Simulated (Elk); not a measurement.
# Magnetic state of CeTe2 from several starts, part 2 of 2

Does CeTe2 prefer parallel or opposed moments, or none?

Elk 11.2.3 (patched build); PBE with U = 6.70 eV, J = 0.70 eV on Ce f; all-electron APW+lo, Dirac cores, scalar-relativistic bands.

So far. Step 2 (Run 1 (ferro ++)): After 28 cycles the largest moment stands at 1.00 μB.

The database entry behind the starting cell differs from later determinations by our own check (an axis about 1.1 % long against later determinations), so it need not match the best structure at ambient conditions.

## (3) Run 2 (antiferro +-)

Another pattern of signs weighs the neighbour shells otherwise.

File elk.in:

```
tasks
  0

xctype
  20

reducebf
  0.6

epsengy
  1e-05

maxscl
  100

rgkmax
  7.0

nempty
  12

swidth
  0.003

lmaxi
  3

spinpol
  .true.

sppath
  './'

avec
  8.54156208331 0.00000000000 0.00000000000
  0.00000000000 8.54156208331 0.00000000000
  0.00000000000 0.00000000000 17.23430225659

atoms
  2
  'Ce.in'
  2
  0.5000000000 0.0000000000 0.2600000000   0.000000 0.000000 -0.075000
  0.0000000000 0.5000000000 0.7400000000   0.000000 0.000000 0.075000
  'Te.in'
  4
  0.0000000000 0.0000000000 0.0000000000   0.000000 0.000000 0.000000
  0.5000000000 0.5000000000 0.0000000000   0.000000 0.000000 0.000000
  0.5000000000 0.0000000000 0.6250000000   0.000000 0.000000 0.000000
  0.0000000000 0.5000000000 0.3750000000   0.000000 0.000000 0.000000

ngridk
  4 4 2

dft+u
  1 1
  1 3 0.246220 0.025725
```

Run with:

```console
OMP_NUM_THREADS=2 elk
```

Numbers of over 12 decimals in the logs are rounded to 6 here.

Log:

```text
Warning(gndstate): core states of species 1 leak from the muffin-tin :   0.1320152803E-03
Warning(gndstate): core states of species 2 leak from the muffin-tin :   0.4022364798E-03
Warning(gndstate): forces or DFT+U at lmaxo under 8 : 6
  [figures from our tests cut]: type lmaxo 8 and lmaxapw 10

--- INFO.OUT ---
┌─────────────────────────┐
│ Elk code version 11.2.3 │
└─────────────────────────┘

All units are atomic (Hartree, Bohr, etc.)

┌─────────────────────────────────────────────────┐
│ Ground-state run starting from atomic densities │
└─────────────────────────────────────────────────┘

Lattice vectors :
   8.541562083       0.000000000       0.000000000
   0.000000000       8.541562083       0.000000000
   0.000000000       0.000000000       17.23430226

Species : 1 (Ce)
 parameters loaded from : Ce.in
 name : cerium
 nuclear charge    :   -58.00000000
 electronic charge :    58.00000000
 atomic mass :    255415.8431
 muffin-tin radius :    2.800000000
 number of radial points in muffin-tin :   1393
 inner part over the whole radius :   0.9900370278E-02
 number on inner part of muffin-tin    :    996
 approximate nuclear radius :   0.9281611070E-04
 number of mesh points to nuclear radius :    506
 atomic positions (lattice), magnetic fields (Cartesian) :
  1 :   0.25000000  0.25000000  0.26000000    0.00000000  0.00000000 -0.07500000
  2 :  -0.25000000 -0.25000000 -0.26000000    0.00000000  0.00000000  0.07500000

Species : 2 (Te)
 parameters loaded from : Te.in
 name : tellurium
 nuclear charge    :   -52.00000000
 electronic charge :    52.00000000
 atomic mass :    232600.5708
 muffin-tin radius :    2.600000000
 number of radial points in muffin-tin :   1193
 inner part over the whole radius :   0.9992174838E-02
 number on inner part of muffin-tin    :    851
 approximate nuclear radius :   0.8944870508E-04
 number of mesh points to nuclear radius :    430
 atomic positions (lattice), magnetic fields (Cartesian) :
  1 :  -0.25000000  0.25000000  0.00000000    0.00000000  0.00000000  0.00000000
  2 :   0.25000000 -0.25000000  0.00000000    0.00000000  0.00000000  0.00000000
  3 :   0.25000000  0.25000000 -0.37500000    0.00000000  0.00000000  0.00000000
  4 :  -0.25000000 -0.25000000  0.37500000    0.00000000  0.00000000  0.00000000

Total number of atoms per unit cell :    6
Total muffin-tin volume :    478.3933517
 ratio of muffin-tin to unit cell volume :   0.3804668533

Spin treatment :
 spin-polarised
 global magnetic field (Cartesian) :    0.000000000       0.000000000       0.000000000
 collinear magnetisation in z-direction

Number of Bravais lattice symmetries :   16
Number of crystal symmetries         :   16
Crystal has inversion symmetry
Real symmetric eigensolver will be used

k-point grid :      4     4     2
k-point offset :    0.000000000       0.000000000       0.000000000
k-point set is reduced with full crystal symmetry group
Total number of k-points :       12

Muffin-tin radius times maximum |G+k| :    7.000000000
 using average radius
Maximum |G+k| for APW functions       :    2.625000000
Maximum (1/2)|G+k|²                   :    3.445312500
Maximum |G| for potential and density :    12.00000000
Constant for pseudocharge density :    8
 order of it for each species :   15  15
 order of it for pair densities of each species (exact exchange by exxq0 0: 15) :   11   9
Radial integration step length :    1

G-vector grid sizes :     35    35    70
Number of G-vectors :    36693

Maximum angular momentum used for
 APW functions            :    8
 outer part of muffin-tin :    6
 inner part of muffin-tin :    3

Number of empty states         :     72
Total number of valence states :    234
Total number of core states    :    236

Third-order local-orbitals added for an l without core states : T
Total number of local-orbitals :    114

Exchange-correlation functional :     20     0     0
 Perdew-Burke-Ernzerhof, Phys. Rev. Lett. 77, 3865 (1996)
 gradient requirement :    1
 generalised gradient approximation (GGA)

DFT+U calculation
 fully localised limit (FLL)
 see Phys. Rev. B 52, R5467 (1995)
 species : 1 (Ce), l = 3, U =   0.24622000, J =   0.02572500

Smearing type :    3
 Fermi-Dirac
Smearing width :   0.3000000000E-02
Effective electronic temperature (K) :    947.3250744

Mixing type :    3
 Broyden mixing, J. Phys. A: Math. Gen. 17, L317 (1984)

Kohn-Sham potential initialised from atomic data

┌──────────────────────────────┐
│ Self-consistent loop started │
└──────────────────────────────┘

┌─────────────────┐
│ Loop number : 1 │
└─────────────────┘

Energies :
 Fermi                       :     0.198430
 sum of occupied eigenvalues :     -27466.990643947
 electron kinetic            :      47737.169040767
 core electron kinetic       :      46957.635460807
 Coulomb                     :     -91533.567985341
 Coulomb potential           :     -73804.108379038
 nuclear-nuclear             :     -4188.7677594827
 electron-nuclear            :     -100961.22098440
 Hartree                     :      13616.420758541
 Madelung                    :     -54631.513795823
 xc potential                :     -1400.0389346170
 xc effective B-field        :    -0.14703078717376E-02
 external B-field            :      0.000000
 exchange                    :     -1105.2374002282
 correlation                 :     -17.685901952220
 DFT+U                       :     0.20903737608104E-03
 electron entropic           :    -0.22725168837417E-02
 total energy                :     -44919.324310234
 (external B-field energy excluded from total)

Density of states at Fermi energy :    75.93088481
 (states/Hartree/unit cell)

Estimated indirect band gap :   0.6313951023E-02
 from k-point 2 to k-point 10
Estimated direct band gap   :   0.8548044090E-02
 at k-point 2

Charges :
 core                        :    236.0000000
 valence                     :    88.00000000
 interstitial                :    14.01089525
 muffin-tins (core leakage)
  species : 1 (Ce)
   atom 1                    :    54.42992154     (  0.1797091624E-03)
   atom 2                    :    54.42992154     (  0.1797091624E-03)
  species : 2 (Te)
   atom 1                    :    50.32792251     (  0.4121649105E-03)
   atom 2                    :    50.32792251     (  0.4121649105E-03)
   atom 3                    :    50.23670833     (  0.4089127710E-03)
   atom 4                    :    50.23670833     (  0.4089127710E-03)
 total in muffin-tins        :    309.9891048
 total calculated charge     :    323.9980488
 total charge                :    324.0000000
 error                       :   0.1951165727E-02

Moments :
 interstitial                :  -0.1197269766E-16
 muffin-tins
  species : 1 (Ce)
   atom 1                    :   0.1698205029
   atom 2                    :  -0.1698205029
  species : 2 (Te)
   atom 1                    :  -0.3047104429E-20
   atom 2                    :   0.3047104429E-20
   atom 3                    :   0.1163935924E-01
   atom 4                    :  -0.1163935924E-01
 total in muffin-tins        :    0.000000000
 total moment                :  -0.1197269766E-16

[... earlier loops left out ...]

┌──────────────────┐
│ Loop number : 27 │
└──────────────────┘

Energies :
 Fermi                       :     0.272482
 sum of occupied eigenvalues :     -27450.911890760
 electron kinetic            :      47773.952993692
 core electron kinetic       :      46963.341746310
 Coulomb                     :     -91567.215861360
 Coulomb potential           :     -73755.372863559
 nuclear-nuclear             :     -4188.7677594827
 electron-nuclear            :     -101077.97389348
 Hartree                     :      13699.525791598
 Madelung                    :     -54689.529429581
 xc potential                :     -1469.4280736261
 xc effective B-field        :    -0.63947267452132E-01
 external B-field            :      0.000000
 exchange                    :     -1107.7923681367
 correlation                 :     -17.710237237798
 DFT+U                       :     0.208952
 electron entropic           :    -0.93251620021494E-03
 total energy                :     -44918.557453408
 (external B-field energy excluded from total)

Density of states at Fermi energy :    28.18674370
 (states/Hartree/unit cell)

Estimated indirect band gap :   0.4146049213E-02
 from k-point 8 to k-point 1
Estimated direct band gap   :   0.1029283518E-01
 at k-point 1

Charges :
 core                        :    236.0000000
 valence                     :    88.00000000
 interstitial                :    12.86970225
 muffin-tins (core leakage)
  species : 1 (Ce)
   atom 1                    :    55.55886428     (  0.1320152803E-03)
   atom 2                    :    55.55886428     (  0.1320152803E-03)
  species : 2 (Te)
   atom 1                    :    49.98815307     (  0.4015580884E-03)
   atom 2                    :    49.98815307     (  0.4015580884E-03)
   atom 3                    :    50.01813152     (  0.4022364798E-03)
   atom 4                    :    50.01813152     (  0.4022364798E-03)
 total in muffin-tins        :    311.1302977
 total calculated charge     :    323.9981194
 total charge                :    324.0000000
 error                       :   0.1880568657E-02

Moments :
 interstitial                :  -0.1608371048E-16
 muffin-tins
  species : 1 (Ce)
   atom 1                    :   -1.004294672
   atom 2                    :    1.004294672
  species : 2 (Te)
   atom 1                    :   0.8935698665E-22
   atom 2                    :  -0.8935698665E-22
   atom 3                    :  -0.5314552308E-02
   atom 4                    :   0.5314552308E-02
 total in muffin-tins        :    0.000000000
 total moment                :  -0.1608371048E-16

┌──────────────────────────────┐
│ Self-consistent loop stopped │
└──────────────────────────────┘

Warning : core states of species 1 leak from the muffin-tin :   0.1320152803E-03

Warning : core states of species 2 leak from the muffin-tin :   0.4022364798E-03

Warning : forces or DFT+U at lmaxo under 8 : 6

Wrote STATE.OUT
```

The job ended after 10 min (2 threads of Arm Neoverse V2, shared host; peak memory 0.52 GiB; 20 min of CPU time).

Spin moment in the muffin-tin sphere by atom:

```tsv
atom	spin moment in the muffin-tin sphere (μB)
Ce1	-1.00
Ce2	1.00
Te3	0.00
Te4	0.00
Te5	-0.01
Te6	0.01
```

Read from the output:

| Quantity | Value |
| --- | --- |
| density of states at the Fermi level | 1.036 states/eV/cell |
| moment between the spheres | 0 μB |
| magnetization | 0 μB |
| final state | antiferromagnetic |

The seeded moments ended reversed as a whole, which leaves the pattern as it was.

It lies 174 meV a seeded atom over the first start, and its largest moment is 1.00 μB against 1.00 μB.

## (4) Start 3: no spin polarisation

A run without seeds gives the energy of the state without moments.

Edit elk.in of step 3 so:

```diff
@@ -5,5 +5,2 @@
   20
-
-reducebf
-  0.6
 
@@ -27,5 +24,2 @@
 
-spinpol
-  .true.
-
 sppath
@@ -42,4 +36,4 @@
   2
-  0.5000000000 0.0000000000 0.2600000000   0.000000 0.000000 -0.075000
-  0.0000000000 0.5000000000 0.7400000000   0.000000 0.000000 0.075000
+  0.5000000000 0.0000000000 0.2600000000   0.000000 0.000000 0.000000
+  0.0000000000 0.5000000000 0.7400000000   0.000000 0.000000 0.000000
   'Te.in'
```

Run with:

```console
OMP_NUM_THREADS=2 elk
```

Log:

```text
Warning(gndstate): failed to reach self-consistency after 100 loops
Warning(gndstate): core states of species 1 leak from the muffin-tin :   0.1246692269E-03
Warning(gndstate): core states of species 2 leak from the muffin-tin :   0.4019430067E-03
Warning(gndstate): forces or DFT+U at lmaxo under 8 : 6
  [figures from our tests cut]: type lmaxo 8 and lmaxapw 10

--- INFO.OUT ---
┌─────────────────────────┐
│ Elk code version 11.2.3 │
└─────────────────────────┘

All units are atomic (Hartree, Bohr, etc.)

[...]
atom 3                    :    49.99898179     (  0.4016953711E-03)
   atom 4                    :    49.99898179     (  0.4016953711E-03)
 total in muffin-tins        :    311.1278188
 total calculated charge     :    323.9982123
 total charge                :    324.0000000
[...]
┌──────────────────────────────┐
│ Self-consistent loop stopped │
└──────────────────────────────┘

Warning : core states of species 1 leak from the muffin-tin :   0.1246692269E-03

Warning : core states of species 2 leak from the muffin-tin :   0.4019430067E-03

Warning : forces or DFT+U at lmaxo under 8 : 6

Wrote STATE.OUT

[key lines of the parts left out:]
total energy                :     -44918.966704270
```

Run time: 12 min. Hardware: 2 threads; peak memory 0.34 GiB.

No converged result was reached; the numbers in the log don't describe the system.

The energy still jumps by eV from cycle to cycle: the cycles are not settling, and other mixing or another start is needed.

After 100 loops the RMS change of the potential stands at 3e-02 Ha, and it does not fall steadily.

## (5) A faulty input

An input with a fault is tried, to see how the program answers.

File elk.in:

```
tasks
  0

xctype
  20

reducebf
  0.6

epsengy
  1e-05

maxscl
  75

rgkmax
  4.0

nempty
  12

swidth
  0.003

lmaxi
  3

spinpol
  .true.

sppath
  './'

avec
  8.54156208331 0.00000000000 0.00000000000
  0.00000000000 8.54156208331 0.00000000000
  0.00000000000 0.00000000000 17.23430225659

atoms
  2
  'Ce.in'
  2
  0.5000000000 0.0000000000 0.2600000000   0.000000 0.000000 -0.075000
  0.0000000000 0.5000000000 0.7400000000   0.000000 0.000000 -0.075000
  'Te.in'
  4
  0.0000000000 0.0000000000 0.0000000000   0.000000 0.000000 0.000000
  0.5000000000 0.5000000000 0.0000000000   0.000000 0.000000 0.000000
  0.5000000000 0.0000000000 0.6250000000   0.000000 0.000000 0.000000
  0.0000000000 0.5000000000 0.3750000000   0.000000 0.000000 0.000000

ngridk
  4 4 2

dft+u
  1 1
  1 3 0.246220 0.025725
```

Run with:

```console
OMP_NUM_THREADS=2 elk
```

Log:

```text
┌─────────────────────────┐
│ Elk code version 11.2.3 │
└─────────────────────────┘

All units are atomic (Hartree, Bohr, etc.)

┌─────────────────────────────────────────────────┐
│ Ground-state run starting from atomic densities │
└─────────────────────────────────────────────────┘

Lattice vectors :
   8.541562083       0.000000000       0.000000000
   0.000000000       8.541562083       0.000000000
   0.000000000       0.000000000       17.23430226

Species : 1 (Ce)
 muffin-tin radius :    2.800000000
 atomic positions (lattice), magnetic fields (Cartesian) :
  1 :   0.25000000  0.25000000  0.26000000    0.00000000  0.00000000 -0.07500000
  2 :  -0.25000000 -0.25000000 -0.26000000    0.00000000  0.00000000 -0.07500000

Species : 2 (Te)
 muffin-tin radius :    2.600000000
 atomic positions (lattice), magnetic fields (Cartesian) :
  1 :  -0.25000000  0.25000000  0.00000000    0.00000000  0.00000000  0.00000000
  2 :   0.25000000 -0.25000000  0.00000000    0.00000000  0.00000000  0.00000000
  3 :   0.25000000  0.25000000 -0.37500000    0.00000000  0.00000000  0.00000000
  4 :  -0.25000000 -0.25000000  0.37500000    0.00000000  0.00000000  0.00000000

Total number of atoms per unit cell :    6
Total muffin-tin volume :    478.3933517
 ratio of muffin-tin to unit cell volume :   0.3804668533

Spin treatment :
 spin-polarised
 global magnetic field (Cartesian) :    0.000000000       0.000000000       0.000000000
 collinear magnetisation in z-direction

Number of Bravais lattice symmetries :   16
Number of crystal symmetries         :   16
Crystal has inversion symmetry
Real symmetric eigensolver will be used

k-point grid :      4     4     2
k-point offset :    0.000000000       0.000000000       0.000000000
k-point set is reduced with full crystal symmetry group
Total number of k-points :       12

Muffin-tin radius times maximum |G+k| :    4.000000000
 using average radius
Maximum |G+k| for APW functions       :    1.500000000
Maximum (1/2)|G+k|²                   :    1.125000000
Maximum |G| for potential and density :    12.00000000
Constant for pseudocharge density :    8
 order of it for each species :   15  15
 order of it for pair densities of each species (exact exchange by exxq0 0: 15) :    3   3
Radial integration step length :    1

G-vector grid sizes :     35    35    70
Number of G-vectors :    36693

Maximum angular momentum used for
 APW functions            :    8
 outer part of muffin-tin :    6

Number of empty states         :     72
Total number of valence states :    234
Total number of core states    :    236

Third-order local-orbitals added for an l without core states : T
Total number of local-orbitals :    114

Exchange-correlation functional :     20     0     0
 Perdew-Burke-Ernzerhof, Phys. Rev. Lett. 77, 3865 (1996)
 gradient requirement :    1
 generalised gradient approximation (GGA)

DFT+U calculation
 fully localised limit (FLL)
 see Phys. Rev. B 52, R5467 (1995)
 species : 1 (Ce), l = 3, U =   0.24622000, J =   0.02572500

Smearing type :    3
 Fermi-Dirac
Smearing width :   0.3000000000E-02
Effective electronic temperature (K) :    947.3250744

Mixing type :    3
 Broyden mixing, J. Phys. A: Math. Gen. 17, L317 (1984)

Kohn-Sham potential initialised from atomic data

┌──────────────────────────────┐
│ Self-consistent loop started │
└──────────────────────────────┘

[... earlier loops left out ...]

┌──────────────────┐
│ Loop number : 14 │
└──────────────────┘

[key lines of the parts left out:]
total energy                :     -44918.940360716
```

Elapsed: 5 min, on 2 threads; peak memory 0.49 GiB.

The run was cut off at its time limit.

The fault put into the input: a cutoff far too low.

After 13 loops the RMS change of the potential stands at 5e-02 Ha, and it does not fall steadily.

So small a basis of waves describes the states badly; the cutoff must rise until moments and differences stand still.

## (6) Energies of the orders

These are free energies at a smearing of 0.0816 eV, so its entropy term is in the differences. They are divided by the number of seeded atoms, so that cells of unlike size compare.

Orders:

```tsv
start	final state	typed order kept	energy over the lowest (meV a seeded atom)	largest sphere moment (μB)	net moment (μB a primitive cell)	DOS at the Fermi level (states/eV a primitive cell)	mesh matched	CPU time (s)
ferro ++	ferromagnetic	yes	0	1.003	2.003	0.6152	yes	1257
antiferro +-	antiferromagnetic	yes	173.7	1.004	0	1.036	yes	1171
```

## (7) Outcome

```json
{"moments, largest by run": "1.00, 1.00 μB", "spread of the energies": "174 meV a seeded atom"}
```

**Reading.** No order can be named lowest. Under a U these runs may have ended in unlike orbital states: their energies lie far apart for exchange between like ions, or the runs differ in kind. The occupations were not compared, so the differences can't be taken as exchange energies. Open f shells have many stationary orbital fillings, so the state need not be the lowest, and spin-only moments miss the orbital part. With a GGA and lmaxo under 10 this build's totals carry angular errors that reach some ten meV an atom in oxides, so smaller differences are in doubt.

[Logs and program files are shortened in this print: banners, set-up blocks, solver, clock and traceback lines can be left out without a mark of their own.]

[Logs are printed without paths, hosts, clocks, repeated set-up lines and the standing remarks that a program may print on its own settings, such as how far it seeks lower states.]

[Hosts, paths, dates, database ids (printed as entryN), source tags and the programs' standing remarks are cut or masked in the printed files.]

[Where a cell is said to come from a database of computed structures, the database is the Materials Project.]
